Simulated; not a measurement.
# Dielectric function and optical constants of BiTe3As (model structure), part 2 of 3

What colour and refractive index does BiTe3As (model structure) have at this level of theory? The cell was made here by substitution or stacking, whether or not such a phase is known. It was built so: 1 of the 2 Bi atoms of the cell replaced by As in the R-3m structure of Bi2Te3.

DFT, PBE, plane-wave PAW, default files, scalar-relativistic, independent-particle optical response without local fields.

So far: The starting structure; Relaxation. The relaxed cell has a = 4.268, c = 30.939 Å (conventional setting).

**3. Ground state and bands**

The self-consistent density comes first; it also tells whether there is a gap, which decides the occupations and the need for a Drude term.

This step: DFT, PBE, plane-wave PAW, default files, scalar-relativistic, ground state.

input.yaml

```yaml
crystal:
  lattice:
    - [2.1339037051, 1.2320098786, 10.313094664]
    - [-2.1339037051, 1.2320098786, 10.313094664]
    - [0.0, -2.4640197572, 10.313094664]
  atoms:
    - { symbol: Bi, position: [0.3957633606, 0.3957633606, 0.3957633606] }
    - { symbol: Te, position: [0.7882086075, 0.7882086075, 0.7882086075] }
    - { symbol: Te, position: [0.2204996769, 0.2204996769, 0.2204996769] }
    - { symbol: Te, position: [-0.006790888, -0.006790888, -0.006790888] }
    - { symbol: As, position: [0.602319243, 0.602319243, 0.602319243] }
kpoints:
  mp_grid: { grid: [6, 6, 6] }
  band_path:
    path:
      - [[0.0, 0.0, 0.0], [0.5, 0.0, 0.0], [0.5, 0.17618058, -0.17618058]]
      - [[0.82381942, 0.5, 0.17618058], [0.5, 0.5, 0.5], [0.0, 0.0, 0.0], [0.33809029, 0.0, -0.33809029]]
      - [[0.66190971, 0.33809029, 0.0], [0.5, 0.5, 0.0], [0.66190971, 0.66190971, 0.17618058], [0.5, 0.5, 0.5]]
      - [[0.5, 0.0, 0.0], [0.82381942, 0.33809029, 0.33809029]]
    npoints: 6
scf:
  occupations: { method: fermi_dirac, width: 0.05 }
  n_extra_bands: 9
hamiltonian:
  xc: pbe
  pseudopotentials: { kind: paw }
output:
  forces: true
  stress: true
  populations: true
  write_bands: true
  write_density: true
  write_potential: true
  elf: true
  volumetric_format: npy
```

On the command line:

```bash
> dft run input.yaml --threads 4 --pin off --max-ram 8192MiB --backend cpu --events-out ev --progress --plain --runs-dir out
```

Numbers of over 12 decimals in the logs are rounded to 6 here.

What it wrote:

```text
[...]
Crystal: 5 atoms, lattice volume = 162.678 Å³
Basis set: ecut = 420 eV, 3173 PW (Γ), FFT grids on a1−a2, a2, −a2+a3, exchange–correlation on 60×144×60 points (8 copies of the dense FFT grid, shifted against one another)
Bands: 48, of which v1, the nominal top of the filled ones, is band 39 counted from 1 (38 counted from 0)
Symmetry: 6 space group operations
[...]
k-points: 32 of 216 (time reversal used)
[...]
SCF iter   1: F=—  HF=-38193.064368 eV  |F-HF|=—  |Δ(HF+E_count)|=         —  Δρ=1.53e-3  dr2=1.04e-2  ethr=1.77e-3  ⟨swp⟩=9.2  Hψ=6692  notcnv=0  defer=10
[...]
SCF iter   8: F=-38193.061486 eV  HF=-38193.061486 eV  |F-HF|=1.85e-9  |Δ(HF+E_count)|=   2.32e-7  Δρ=2.77e-6  dr2=1.83e-8  ethr=1.28e-10  ⟨swp⟩=16.5  Hψ=12141  notcnv=0
SCF 1 converged in 8 iterations: F = -38193.061486 eV  dr2 = 1.83e-8
[...]
NSCF: frozen V_eff on 58 k-points
SCF converged after 8 iterations
Free energy (F): -38193.061486 eV
[...]
Internal energy: -38193.061253 eV  (E = F + TS)
E sigma→0 (E₀):  -38193.061369 eV
Entropy (-TS):   -0.000233 eV (-0.047 meV/atom)
Fermi energy:    8.722748 eV
[...]
--- Forces (eV/Å), atoms counted from 1 ---
  atom   1  Bi     0.00000000     0.00000000     0.00156753
  atom   2  Te     0.00000000     0.00000000    -0.00012023
  atom   3  Te     0.00000000    -0.00000000    -0.00366170
  atom   4  Te     0.00000000     0.00000000     0.00561477
  atom   5  As    -0.00000000     0.00000000    -0.00341606
  max |Σ_I F_I| component: 1.57e-5 eV/Å
--- Stress (GPa, compression-positive) ---
        0.005000       0.000000      -0.000000
        0.000000       0.005000       0.000000
       -0.000000       0.000000       0.031291
  P = ⅓ Tr σ = 0.0138 GPa (0.138 kbar)
--- Band table (eV; the first three rows and the last of 32) ---
  k-point 0: bands = [... 35 lower, 7.3499, 7.9303, 7.9303, 8.4886, 8.8847, 9.4381, 9.4381, 10.7539, ... 5 higher]
  k-point 1: bands = [... 35 lower, 7.4141, 7.5415, 7.8731, 8.2178, 9.7483, 9.8770, 10.0279, 10.8778, ... 5 higher]
  k-point 2: bands = [... 35 lower, 6.3589, 7.4597, 7.8878, 7.9182, 9.5127, 10.0592, 10.3624, 11.4520, ... 5 higher]
  k-point 31: bands = [... 35 lower, 7.4352, 7.7743, 7.7743, 8.1843, 9.3304, 9.7045, 9.7045, 10.5520, ... 5 higher]
--- Löwdin populations: 5 sites ---
  site symbol       q [e]
     0     Bi     14.6484
     1     Te     16.1268
     2     Te     15.9479
     3     Te     16.1452
     4     As     14.9480
  spilling = 0.002354 (of n_electrons = 78.000000)
```

The job ended after 9.5 s (4 threads of Intel Xeon Platinum 8375C at 2.90GHz (Ice Lake), shared host; peak memory 0.79 GiB; 37 s of CPU time).

The column dr2 measures how far the density is from self-consistency, as an energy; F and HF (Harris–Foulkes) agree once it is small.

Read-outs, printed or worked out from the files:

```
free energy                  : -38193.0615 eV
Fermi energy                 : 8.723 eV
gap by band count            : 0.3962 eV
electrons                    : 78
symmetry operations          : 6
pressure                     : 0.01376 GPa
volume                       : 162.7 Å³
gap on the path              : 0.3562 eV
least direct gap on the path : 0.3962 eV
```

There is a gap, 0.36 eV on the path, so no carriers' term is needed. The cell is left with a pressure of 0.0 GPa and forces up to 0.01 eV/Å after its relaxation.

The electronic bands at the labelled points (eV, zero at the Fermi level; v1 is the highest filled band, c1 the lowest empty one):

| point | v4 | v3 | v2 | v1 | c1 | c2 | c3 | c4 |
| --- | --- | --- | --- | --- | --- | --- | --- | --- |
| Γ | -1.37 | -0.79 | -0.79 | -0.23 | 0.16 | 0.71 | 0.71 | 2.03 |
| halfway | -1.93 | -1.02 | -0.82 | -0.58 | 0.86 | 1.35 | 1.41 | 2.48 |
| L | -2.63 | -2.07 | -0.89 | -0.74 | 0.53 | 1.22 | 2.37 | 2.94 |
| halfway | -2.54 | -1.94 | -1.56 | -1.23 | 1.69 | 2.08 | 2.35 | 2.78 |
| B1 | -2.81 | -1.71 | -0.94 | -0.75 | 1.14 | 1.43 | 2.22 | 3.07 |
| jump to B | -2.81 | -1.71 | -0.94 | -0.75 | 1.14 | 1.43 | 2.22 | 3.07 |
| halfway | -1.90 | -1.42 | -1.00 | -0.94 | 1.28 | 1.78 | 1.95 | 2.29 |
| Z | -1.29 | -0.95 | -0.95 | -0.54 | 0.61 | 0.98 | 0.98 | 1.83 |
| halfway | -1.34 | -0.87 | -0.87 | -0.42 | 0.41 | 0.84 | 0.84 | 1.94 |
| Γ | -1.37 | -0.79 | -0.79 | -0.23 | 0.16 | 0.71 | 0.71 | 2.03 |
| halfway | -2.31 | -0.82 | -0.74 | -0.43 | 0.67 | 1.24 | 1.43 | 2.65 |
| X | -3.02 | -1.63 | -1.12 | -0.68 | 1.07 | 1.85 | 1.90 | 3.25 |
| jump to Q | -3.02 | -1.63 | -1.12 | -0.68 | 1.07 | 1.85 | 1.90 | 3.25 |
| halfway | -2.94 | -1.03 | -0.70 | -0.64 | 0.76 | 0.98 | 1.36 | 3.09 |
| F | -2.02 | -1.85 | -1.22 | -1.08 | 0.84 | 1.31 | 1.86 | 2.67 |
| halfway | -2.20 | -1.67 | -1.20 | -1.13 | 0.89 | 1.27 | 1.80 | 2.68 |
| P1 | -2.43 | -1.44 | -1.25 | -1.13 | 0.97 | 1.26 | 1.65 | 2.71 |
| halfway | -2.03 | -1.34 | -0.76 | -0.49 | 0.74 | 1.18 | 1.91 | 2.62 |
| Z | -1.29 | -0.95 | -0.95 | -0.54 | 0.61 | 0.98 | 0.98 | 1.83 |
| jump to L | -2.63 | -2.07 | -0.89 | -0.74 | 0.53 | 1.22 | 2.37 | 2.94 |
| halfway | -2.59 | -1.80 | -0.97 | -0.96 | 0.73 | 1.35 | 1.86 | 2.83 |
| P | -2.43 | -1.44 | -1.25 | -1.13 | 0.97 | 1.26 | 1.65 | 2.71 |

Valence density in the ac plane of the cell as run, not the conventional one, at fractional y = 0.220, with atoms of Te within 0.2 Å of it. It is the smooth field of the valence electrons, not physical close to the nuclei.

Ten steps, logarithmic in the rise over the least value, from '0' (0 e/Å³) to '9' (15 e/Å³), each cell a mean:
```
000000000011232211001123332100
000000000000112211111122343221
100000000000001111111112234332
210000000000000001111111123433
321111000000000000000011112333
322111111000000000000001111223
222211122111000000000000011112
122211122321110000000000011111
111111122343211100000000001110
000111112345432111000000011111
100000011235654211100000001111
210000000123566421110000001122
321100000001356643111000000123
333210000000134664311000000123
355431000000012455421100000012
246764210000001234432100000001
125798531000000012333210000000
012589963100000011222211000000
001258997421000001112211000000
000124799742100001111111000000
000002368874210001111111100000
000000135776321000112221100000
000000012355432100012222110000
000000000123432210011233221000
```
Atoms in or near the plane, at fractional coordinates: Te at (0.22, 0.22).

ELF in the ac plane of the cell as run, not the conventional one, at fractional y = 0.220, with atoms of Te within 0.2 Å of it. It is the smooth field of the valence electrons, not physical close to the nuclei.

Ten even steps from '_' (0.02) to '@' (0.69), each cell a mean:
```
__________________--##@@@@%%%%%%##==::::==##%%######%%##==..
::__________________..++%%@@@@%%%%**==----==##%%##**##%%%%++
**::........____________::++%%%%%%##++==----==##%%##**##%%%%
%%**--::::..............__..::++****++--------==##%%##**####
%%%%**--------::::..::::::..__..::----::::------==**%%%%####
##%%%%**========--::::------::..____........::----==++##%%##
%%%%%%%%**====++++==----==++++==::________....::------==**%%
##%%%%@@%%++==++++++++====++****++--..______....::--------++
--**%%@@%%##++==++****++====++**##**==..______..--====--::::
..::==**####++====++****++++==++**####++::____..--++**++==--
==::..::==++++==--==****++++++++++**##**++::__..--**##%%##**
##++::....::----::--==****++++++++++******==::__..++%%%%%%%%
######==..____......::==++**++++++++==++++++==..__::**@@%%##
##**####++::__________..--++**++++++++========--..__::##@@%%
##**++**####==..________..--++****++**++==------::..__--%%@@
@@##==::--**##++::________..::==++******++==--::::..____--%%
%%@@**::__..++##**--________..::==++****++==--::....______--
--%%@@**..____--****--______..::--====++++++==--....________
__::%%@@##::____::**##==..__..--==++++====++====::....______
____::##@@##--____::**##==..__::==####**++====----....______
______..**@@%%==..__--**##++....::**%%%%%%##++----::..______
________..==@@@@##--::==**##++....--##%%@@%%%%**==::..______
____________--%%@@%%**++**####++::..==##%%%%%%%%##++::..____
______________..**@@@@%%########==::::==##%%%%##%%%%**--..__
```
Atoms in or near the plane, at fractional coordinates: Te at (0.22, 0.22).

**4. Spectrum**

With the density converged, the vertical transitions are summed over the zone.

This step: DFT, PBE, plane-wave PAW, default files, scalar-relativistic, independent-particle optical response without local fields.

input.yaml, the sections that differ from step 3:

```yaml
kpoints:
  mp_grid: { grid: [6, 6, 6] }
scf:
  occupations: { method: fixed }
output:
  optics:
    e_range: [0, 22]
    de: 0.05
    sigma: 0.1
    nscf_kmesh: { grid: [10, 10, 10] }
    bands: { spectra_wanted_up_to: 22 }
# crystal, hamiltonian: as in step 3
```

What it wrote:

```text
[...]
Crystal: 5 atoms, lattice volume = 162.678 Å³
Basis set: ecut = 420 eV, 3173 PW (Γ), FFT grids on a1−a3, a2−a3, a3
Bands: 47, of which v1, the nominal top of the filled ones, is band 39 counted from 1 (38 counted from 0)
Symmetry: 6 space group operations
[...]
k-points: 32 of 216 (time reversal used)
[...]
SCF iter   1: F=—  HF=-38193.064541 eV  |F-HF|=—  |Δ(HF+E_count)|=         —  Δρ=1.53e-3  dr2=1.02e-2  ethr=1.77e-3  ⟨swp⟩=5.1  Hψ=4860  notcnv=0  defer=170
[...]
SCF iter  12: F=-38193.061463 eV  HF=-38193.061463 eV  |F-HF|=0.00e0  |Δ(HF+E_count)|=  6.55e-11  Δρ=4.45e-8  dr2=6.92e-12  ethr=1.00e-12  ⟨swp⟩=10.8  Hψ=6422  notcnv=0
SCF 1 converged in 12 iterations: F = -38193.061463 eV  dr2 = 6.92e-12
[...]
output.optics: what the bands over the 124 summed would add to eps1, eps2 and the energy-loss function is held between a lower and an upper bound (6 Lanczos steps). eps1, eps2 and their loss function (loss_summed_bands) are given on every row as the summed bands alone make them. Along an axis, on a row where the two bounds hold the loss function to about 1 % of the greater of itself and 0.5 % of |1/eps|, its cell (loss_completed) is given, with the completed eps1 and eps2 that it is formed of (a cell that is left empty reads nan in the table and null in the record). The two bounds hold it so along every axis on all 441 rows up to 22.000 eV. [rest of the remark cut]
SCF converged after 12 iterations
Free energy (F): -38193.061463 eV
[...]
Internal energy: -38193.061463 eV  (E = F + TS)
E sigma→0 (E₀):  -38193.061463 eV
Fermi energy:    8.488621 eV
[...]
--- Band table (eV; the first three rows and the last of 32) ---
  k-point 0: bands = [... 35 lower, 7.3499, 7.9303, 7.9303, 8.4886, 8.8847, 9.4381, 9.4381, 10.7539, ... 4 higher]
  k-point 1: bands = [... 35 lower, 7.4142, 7.5415, 7.8731, 8.2178, 9.7483, 9.8770, 10.0279, 10.8778, ... 4 higher]
  k-point 2: bands = [... 35 lower, 6.3590, 7.4597, 7.8878, 7.9182, 9.5127, 10.0592, 10.3624, 11.4520, ... 4 higher]
  k-point 31: bands = [... 35 lower, 7.4352, 7.7743, 7.7743, 8.1843, 9.3304, 9.7045, 9.7045, 10.5520, ... 4 higher]
```

It took 4.6 min on 4 threads; peak memory 4.2 GiB.

This step gave:

```
electronic dielectric constant ε∞, mean over x, y and z (by symmetry where fewer were run)                                                          : 43.36
absorption onset, first axis (α over 10⁴ cm⁻¹, or the direct gap if that lies higher)                                                               : 0.5658 eV
main peak of Im epsilon, first axis                                                                                                                 : 1.607 eV
centre of weight of the strongest loss peak in the window                                                                                           : 16.41 eV
photocurrent from vertical transitions in a film 500 nm thick on a perfect mirror (two passes), AM1.5G, no front reflection, all carriers collected : 64.54 mA/cm²
least direct gap on the mesh                                                                                                                        : 0.3960 eV
bands summed                                                                                                                                        : 124
spectra valid up to                                                                                                                                 : 29.73 eV
program's estimate of the k-sum error in Im epsilon                                                                                                 : 0.31 %
electrons in the f-sum                                                                                                                              : 56.37
```

The Im ε has structure finer than the step of the table below, so its rows give means over 1 eV, whole bins alone (the curve runs from 0 to 22 eV). Peaks (eV: height): E ∥ x or y 1.6: 85.3; E ∥ z 1.8: 88.3.

Table of Im ε by photon energy; means over each step:

| photon energy (eV) | E ∥ x or y | E ∥ z |
| --- | --- | --- |
| 1 | 37.9 | 20.7 |
| 2 | 55.2 | 63.3 |
| 3 | 9.36 | 13.3 |
| 4 | 3.10 | 3.60 |
| 5 | 2.76 | 1.42 |
| 6 | 3.33 | 1.73 |
| 7 | 4.97 | 4.96 |
| 8 | 3.50 | 4.41 |
| 9 | 1.97 | 2.31 |
| 10 | 1.41 | 1.41 |
| 11 | 1.08 | 1.02 |
| 12 | 0.877 | 0.818 |
| 13 | 0.736 | 0.693 |
| 14 | 0.654 | 0.600 |
| 15 | 0.550 | 0.519 |
| 16 | 0.275 | 0.301 |
| 17 | 0.219 | 0.197 |
| 18 | 0.210 | 0.188 |
| 19 | 0.173 | 0.166 |
| 20 | 0.148 | 0.136 |
| 21 | 0.117 | 0.110 |

Re ε against photon energy:

| photon energy (eV) | E ∥ x or y | E ∥ z |
| --- | --- | --- |
| 0 | 45.3 | 39.4 |
| 1 | 80.6 | 53.7 |
| 2 | -26.2 | -11.4 |
| 3 | -15.7 | -19.2 |
| 4 | -5.89 | -8.10 |
| 5 | -1.68 | -3.23 |
| 6 | 0.386 | 0.414 |
| 7 | 0.618 | 1.57 |
| 8 | -2.47 | -2.53 |
| 9 | -1.92 | -2.15 |
| 10 | -1.28 | -1.55 |
| 11 | -0.892 | -1.01 |
| 12 | -0.571 | -0.650 |
| 13 | -0.348 | -0.353 |
| 14 | -0.219 | -0.259 |
| 15 | -0.182 | -0.171 |
| 16 | -0.0566 | -0.103 |
| 17 | 0.168 | 0.145 |
| 18 | 0.272 | 0.279 |
| 19 | 0.369 | 0.367 |
| 20 | 0.452 | 0.450 |
| 21 | 0.523 | 0.531 |
| 22 | 0.605 | 0.609 |

[end of part 2 of 3]

[Logs are printed without paths, hosts, clocks, repeated set-up lines and the standing remarks that a program may print on its own settings, such as how far it seeks lower states.]

[Hosts, paths, dates, database ids (printed as entryN), source tags and the programs' standing remarks are cut or masked in the printed files.]
